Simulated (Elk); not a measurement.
**Collinear magnetic orders of Fe2As with Elk**

Does Fe2As prefer parallel or opposed moments, or none?

Main program and level: Elk 11.2.3 (patched build); PBE; all-electron APW+lo, Dirac cores, scalar-relativistic bands.

The database entry behind the starting cell is an old determination (1935), so it need not match the best structure at ambient conditions.

## 1. The starting structure

It takes space group P4/nmm (No. 129, tetragonal). The conventional cell has a = 3.627 Å, b = 3.627 Å, c = 5.973 Å, α = 90.00°, β = 90.00°, γ = 90.00°. Fe has 4 As at 2.41 Å and 8 Fe at 2.56 to 2.68 Å nearest. Nearest to Fe lie 5 As at 2.42 to 2.59 Å and 4 Fe at 2.68 Å. As has 9 Fe at 2.41 to 2.59 Å nearest. Farther neighbours are not listed.

## 2. Start 1: ferro ++++

Parallel moments need no larger cell; this start tests for a ferromagnetic state only.

The last three numbers of an atom's line are a seed field in its sphere. It points against the wanted moment and shrinks by the factor reducebf each loop.

elk.in reads:

```
tasks
  0
  33
  73

xctype
  20

rgkmax
  7.0

nempty
  8

swidth
  0.001837

reducebf
  0.5

epsengy
  1e-05

maxscl
  100

lmaxi
  3

spinpol
  .true.

sppath
  './'

avec
  6.85403665402 0.00000000000 0.00000000000
  0.00000000000 6.85403665402 0.00000000000
  0.00000000000 0.00000000000 11.28733414239

atoms
  2
  'Fe.in'
  4
  0.0000000000 0.0000000000 0.0000000000   0.000000 0.000000 -0.140000
  0.5000000000 0.5000000000 0.0000000000   0.000000 0.000000 -0.140000
  0.0000000000 0.5000000000 0.3300000000   0.000000 0.000000 -0.140000
  0.5000000000 0.0000000000 0.6700000000   0.000000 0.000000 -0.140000
  'As.in'
  2
  0.0000000000 0.5000000000 0.7350000000   0.000000 0.000000 0.000000
  0.5000000000 0.0000000000 0.2650000000   0.000000 0.000000 0.000000

ngridk
  8 8 8

plot3d
  0 0 0
  1 0 0
  0 1 0
  0 0 1
  19 19 30
```

Started as:

```sh
> OMP_NUM_THREADS=8 elk
```

Numbers of over 12 decimals in the logs are rounded to 6 here.

The log of the run:

```text
Warning(init1): few empty states an atom for a second variation :    8.000000000
 they are its basis, with spin, DFT+U, afieldc (12 by default), in Hartree-Fock and RDMFT; 30 and more for pressures
Warning(gndstate): core states of species 2 leak from the muffin-tin :   0.3598117055E-03

--- INFO.OUT ---
┌─────────────────────────┐
│ Elk code version 11.2.3 │
└─────────────────────────┘

All units are atomic (Hartree, Bohr, etc.)

┌─────────────────────────────────────────────────┐
│ Ground-state run starting from atomic densities │
└─────────────────────────────────────────────────┘

Lattice vectors :
   6.854036654       0.000000000       0.000000000
   0.000000000       6.854036654       0.000000000
   0.000000000       0.000000000       11.28733414

Reciprocal lattice vectors :
  0.9167131173       0.000000000       0.000000000
   0.000000000      0.9167131173       0.000000000
   0.000000000       0.000000000      0.5566580406

Unit cell volume      :    530.2543342
Brillouin zone volume :   0.4677947872

Muffin-tin inner radius fraction :   0.1000000000E-01

Nuclei treated as point charges

Species : 1 (Fe)
 parameters loaded from : Fe.in
 name : iron
 nuclear charge    :   -26.00000000
 electronic charge :    26.00000000
 atomic mass :    101799.2075
 muffin-tin radius :    2.249389717
 number of radial points in muffin-tin :    993
 inner part over the whole radius :   0.9930483366E-02
 number on inner part of muffin-tin    :    699
 approximate nuclear radius :   0.7160107270E-04
 number of mesh points to nuclear radius :    333
 atomic positions (lattice), magnetic fields (Cartesian) :
  1 :   0.25000000 -0.25000000  0.50000000    0.00000000  0.00000000 -0.14000000
  2 :  -0.25000000  0.25000000  0.50000000    0.00000000  0.00000000 -0.14000000
  3 :   0.25000000  0.25000000 -0.17000000    0.00000000  0.00000000 -0.14000000
  4 :  -0.25000000 -0.25000000  0.17000000    0.00000000  0.00000000 -0.14000000

Species : 2 (As)
 parameters loaded from : As.in
 name : arsenic
 nuclear charge    :   -33.00000000
 electronic charge :    33.00000000
 atomic mass :    136573.7220
 muffin-tin radius :    2.249389717
 number of radial points in muffin-tin :    993
 inner part over the whole radius :   0.9893673554E-02
 number on inner part of muffin-tin    :    701
 approximate nuclear radius :   0.7712558785E-04
 number of mesh points to nuclear radius :    343
 atomic positions (lattice), magnetic fields (Cartesian) :
  1 :   0.25000000  0.25000000  0.23500000    0.00000000  0.00000000  0.00000000
  2 :  -0.25000000 -0.25000000 -0.23500000    0.00000000  0.00000000  0.00000000

Total number of atoms per unit cell :    6
Total muffin-tin volume :    286.0447465
 ratio of muffin-tin to unit cell volume :   0.5394482008

Spin treatment :
 spin-polarised
 global magnetic field (Cartesian) :    0.000000000       0.000000000       0.000000000
 collinear magnetisation in z-direction

Number of Bravais lattice symmetries :   16
Number of crystal symmetries         :   16
Crystal has inversion symmetry
Real symmetric eigensolver will be used

k-point grid :      8     8     8
k-point offset :    0.000000000       0.000000000       0.000000000
k-point set is reduced with full crystal symmetry group
Total number of k-points :       75

Muffin-tin radius times maximum |G+k| :    7.000000000
 using average radius
Maximum |G+k| for APW functions       :    3.111955188
Maximum (1/2)|G+k|²                   :    4.842132547
Maximum |G| for potential and density :    12.00000000
Constant for pseudocharge density :    7
 order of it for each species :   14  14
 order of it for pair densities of each species (exact exchange by exxq0 0: 14) :   10  10
Radial integration step length :    1

G-vector grid sizes :     27    27    45
Number of G-vectors :    15435

Maximum angular momentum used for
 APW functions            :    8
 outer part of muffin-tin :    6
 inner part of muffin-tin :    3

Total nuclear charge    :   -170.0000000
Total core charge       :    76.00000000
Total valence charge    :    94.00000000
Total excess charge     :    0.000000000
Total electronic charge :    170.0000000

Effective Wigner radius, rₛ :   0.9063909601

Number of empty states         :     48
Total number of valence states :    192
Total number of core states    :     76

Third-order local-orbitals added for an l without core states : T
Total number of local-orbitals :    132

Exchange-correlation functional :     20     0     0
 Perdew-Burke-Ernzerhof, Phys. Rev. Lett. 77, 3865 (1996)
 gradient requirement :    1
 generalised gradient approximation (GGA)

Smearing type :    3
 Fermi-Dirac
Smearing width :   0.1837000000E-02
Effective electronic temperature (K) :    580.0787206

Mixing type :    3
 Broyden mixing, J. Phys. A: Math. Gen. 17, L317 (1984)

Kohn-Sham potential initialised from atomic data

┌──────────────────────────────┐
│ Self-consistent loop started │
└──────────────────────────────┘

┌─────────────────┐
│ Loop number : 1 │
└─────────────────┘

Energies :
 Fermi                       :     0.226515
 sum of occupied eigenvalues :     -5562.9369516158
 electron kinetic            :      9783.9047843728
 core electron kinetic       :      8859.3846833356
 Coulomb                     :     -19005.960462458
 Coulomb potential           :     -14811.529797363
 nuclear-nuclear             :     -1534.8068048302
 electron-nuclear            :     -20181.170589083
 Hartree                     :      2710.0169314555
 Madelung                    :     -11600.195563777
 xc potential                :     -534.86177044618
 xc effective B-field        :    -0.405400
 external B-field            :      0.000000
 exchange                    :     -383.89073552913
 correlation                 :     -8.135334
 electron entropic           :    -0.18070673418908E-02
 total energy                :     -9614.0835547882
 (external B-field energy excluded from total)

Density of states at Fermi energy :    161.5388822
 (states/Hartree/unit cell)

Estimated indirect band gap :   0.3085849154E-03
 from k-point 17 to k-point 2
Estimated direct band gap   :   0.2705479238E-02
 at k-point 13

Charges :
 core                        :    76.00000000
 valence                     :    94.00000000
 interstitial                :    8.289320523
 muffin-tins (core leakage)
  species : 1 (Fe)
   atom 1                    :    25.68841051     ( -0.2220842923E-06)
   atom 2                    :    25.68841051     ( -0.2220842923E-06)
   atom 3                    :    24.16158304     ( -0.2220839832E-06)
   atom 4                    :    24.16158304     ( -0.2220839832E-06)
  species : 2 (As)
[...]
┌─────────────────┐
│ Loop number : 2 │
└─────────────────┘

Energies :
 Fermi                       :     0.228871
 sum of occupied eigenvalues :     -5562.6976234600
 electron kinetic            :      9784.4594816985
 core electron kinetic       :      8859.7118500388
 Coulomb                     :     -19005.943491575
 Coulomb potential           :     -14813.424374896
 nuclear-nuclear             :     -1534.8068048302
 electron-nuclear            :     -20179.229139300
 Hartree                     :      2708.0924525557
 Madelung                    :     -11599.231304127
 xc potential                :     -533.28208295756
 xc effective B-field        :    -0.401623
 external B-field            :      0.000000
 exchange                    :     -383.83968198546
 correlation                 :     -8.134894
 electron entropic           :    -0.18601267817691E-02
 total energy                :     -9613.4604460523
 (external B-field energy excluded from total)

Density of states at Fermi energy :    164.9012736
 (states/Hartree/unit cell)

Estimated indirect band gap :   0.1026911373E-03
 from k-point 30 to k-point 15
Estimated direct band gap   :   0.1138973029E-02
 at k-point 59

Charges :
 core                        :    76.00000000
 valence                     :    94.00000000
 interstitial                :    8.314318141
 muffin-tins (core leakage)
  species : 1 (Fe)
   atom 1                    :    25.51464673     ( -0.2220837896E-06)
   atom 2                    :    25.51464673     ( -0.2220837896E-06)
   atom 3                    :    24.31223800     ( -0.2220840276E-06)
   atom 4                    :    24.31223800     ( -0.2220840276E-06)
  species : 2 (As)
   atom 1                    :    31.01595620     (  0.3767832996E-03)
   atom 2                    :    31.01595620     (  0.3767832996E-03)
 total in muffin-tins        :    161.6856819
 total calculated charge     :    169.9987225
 total charge                :    170.0000000
 error                       :   0.1277532845E-02

Moments :
 interstitial                :  -0.9489266613E-01
 muffin-tins
  species : 1 (Fe)
   atom 1                    :    1.690797914
   atom 2                    :    1.690797914
   atom 3                    :    2.669831682
   atom 4                    :    2.669831682
  species : 2 (As)
   atom 1                    :  -0.8708233809E-01
   atom 2                    :  -0.8708233809E-01
 total in muffin-tins        :    8.547094515
 total moment                :    8.452201849

RMS change in Kohn-Sham potential (target) :    5.562979694     (  0.1000000000E-05)
Absolute change in total energy (target)   :   0.6231087359     (  0.1000000000E-04)

[... loops 3 to 36 left out ...]

┌──────────────────┐
│ Loop number : 37 │
└──────────────────┘

Energies :
 Fermi                       :     0.355751
 sum of occupied eigenvalues :     -5544.1972785610
 electron kinetic            :      9783.9404538052
 core electron kinetic       :      8859.3476556823
 Coulomb                     :     -19005.637077221
 Coulomb potential           :     -14819.166253357
 nuclear-nuclear             :     -1534.8068048302
 electron-nuclear            :     -20172.740203303
 Hartree                     :      2701.9099309121
 Madelung                    :     -11596.053950542
 xc potential                :     -508.71451894878
 xc effective B-field        :    -0.256960
 external B-field            :      0.000000
 exchange                    :     -383.55823315870
 correlation                 :     -8.136395
 electron entropic           :    -0.20617685074788E-02
 total energy                :     -9613.3933137303
 (external B-field energy excluded from total)

Density of states at Fermi energy :    188.6199400
 (states/Hartree/unit cell)

Estimated indirect band gap :   0.2707694852E-04
 from k-point 71 to k-point 71
Estimated direct band gap   :   0.2707694852E-04
 at k-point 71

Charges :
 core                        :    76.00000000
 valence                     :    94.00000000
 interstitial                :    8.393304529
 muffin-tins (core leakage)
  species : 1 (Fe)
   atom 1                    :    24.92027805     ( -0.2220836546E-06)
   atom 2                    :    24.92027805     ( -0.2220836546E-06)
   atom 3                    :    24.64937268     ( -0.2220840294E-06)
   atom 4                    :    24.64937268     ( -0.2220840294E-06)
  species : 2 (As)
   atom 1                    :    31.23369701     (  0.3598116949E-03)
   atom 2                    :    31.23369701     (  0.3598116949E-03)
 total in muffin-tins        :    161.6066955
 total calculated charge     :    169.9987316
 total charge                :    170.0000000
 error                       :   0.1268413002E-02

Moments :
 interstitial                :  -0.7115963173E-01
 muffin-tins
  species : 1 (Fe)
   atom 1                    :    1.015256833
   atom 2                    :    1.015256833
   atom 3                    :    2.329501970
   atom 4                    :    2.329501970
  species : 2 (As)
   atom 1                    :  -0.7037970770E-01
   atom 2                    :  -0.7037970770E-01
 total in muffin-tins        :    6.548758192
 total moment                :    6.477598561

RMS change in Kohn-Sham potential (target) :   0.9615545374E-06 (  0.1000000000E-05)
Absolute change in total energy (target)   :   0.9354243957E-05 (  0.1000000000E-04)

Convergence targets achieved

┌──────────────────┐
│ Loop number : 38 │
└──────────────────┘

Energies :
 Fermi                       :     0.355751
 sum of occupied eigenvalues :     -5544.1972747120
 electron kinetic            :      9783.9404550344
 core electron kinetic       :      8859.3476567063
 Coulomb                     :     -19005.637076621
 Coulomb potential           :     -14819.166258887
 nuclear-nuclear             :     -1534.8068048302
 electron-nuclear            :     -20172.740196319
 Hartree                     :      2701.9099245284
 Madelung                    :     -11596.053947177
 xc potential                :     -508.71451038233
 xc effective B-field        :    -0.256961
 external B-field            :      0.000000
 exchange                    :     -383.55823324160
 correlation                 :     -8.136395
 electron entropic           :    -0.20617579384314E-02
 total energy                :     -9613.3933119422
 (external B-field energy excluded from total)

Density of states at Fermi energy :    188.6188334
 (states/Hartree/unit cell)

Estimated indirect band gap :   0.2718687118E-04
 from k-point 71 to k-point 71
Estimated direct band gap   :   0.2718687118E-04
 at k-point 71

Charges :
 core                        :    76.00000000
 valence                     :    94.00000000
 interstitial                :    8.393304583
 muffin-tins (core leakage)
  species : 1 (Fe)
   atom 1                    :    24.92027725     ( -0.2220842230E-06)
   atom 2                    :    24.92027725     ( -0.2220842230E-06)
   atom 3                    :    24.64937316     ( -0.2220838429E-06)
   atom 4                    :    24.64937316     ( -0.2220838429E-06)
  species : 2 (As)
   atom 1                    :    31.23369730     (  0.3598117055E-03)
   atom 2                    :    31.23369730     (  0.3598117055E-03)
 total in muffin-tins        :    161.6066954
 total calculated charge     :    169.9987316
 total charge                :    170.0000000
 error                       :   0.1268413087E-02

Moments :
 interstitial                :  -0.7115776454E-01
 muffin-tins
  species : 1 (Fe)
   atom 1                    :    1.015247386
   atom 2                    :    1.015247386
   atom 3                    :    2.329508789
   atom 4                    :    2.329508789
  species : 2 (As)
   atom 1                    :  -0.7037893489E-01
   atom 2                    :  -0.7037893489E-01
 total in muffin-tins        :    6.548754481
 total moment                :    6.477596717

┌──────────────────────────────┐
│ Self-consistent loop stopped │
└──────────────────────────────┘

Warning : core states of species 2 leak from the muffin-tin :   0.3598117055E-03

Wrote STATE.OUT
```

Wall time 10 min (8 threads of AMD EPYC 7B13 (Zen 3), shared host); peak memory 1.1 GiB.

Spin moment in the muffin-tin sphere by atom:

```csv
atom,spin moment in the muffin-tin sphere (μB)
Fe1,1.02
Fe2,1.02
Fe3,2.33
Fe4,2.33
As5,-0.07
As6,-0.07
```

Read from the output:

| Item | Value |
| --- | --- |
| density of states at the Fermi level | 6.932 states/eV/cell |
| moment between the spheres | -0.07116 μB |
| magnetization | 6.478 μB |
| final state | ferromagnetic |

After 38 cycles the largest moment stands at 2.33 μB.

(Continued in part 2 of 2.)

[Logs and program files are shortened in this print: banners, set-up blocks, solver, clock and traceback lines can be left out without a mark of their own.]

[Logs are printed without paths, hosts, clocks, repeated set-up lines and the standing remarks that a program may print on its own settings, such as how far it seeks lower states.]

[Hosts, paths, dates, database ids (printed as entryN), source tags and the programs' standing remarks are cut or masked in the printed files.]

[Where a cell is said to come from a database of computed structures, the database is the Materials Project.]
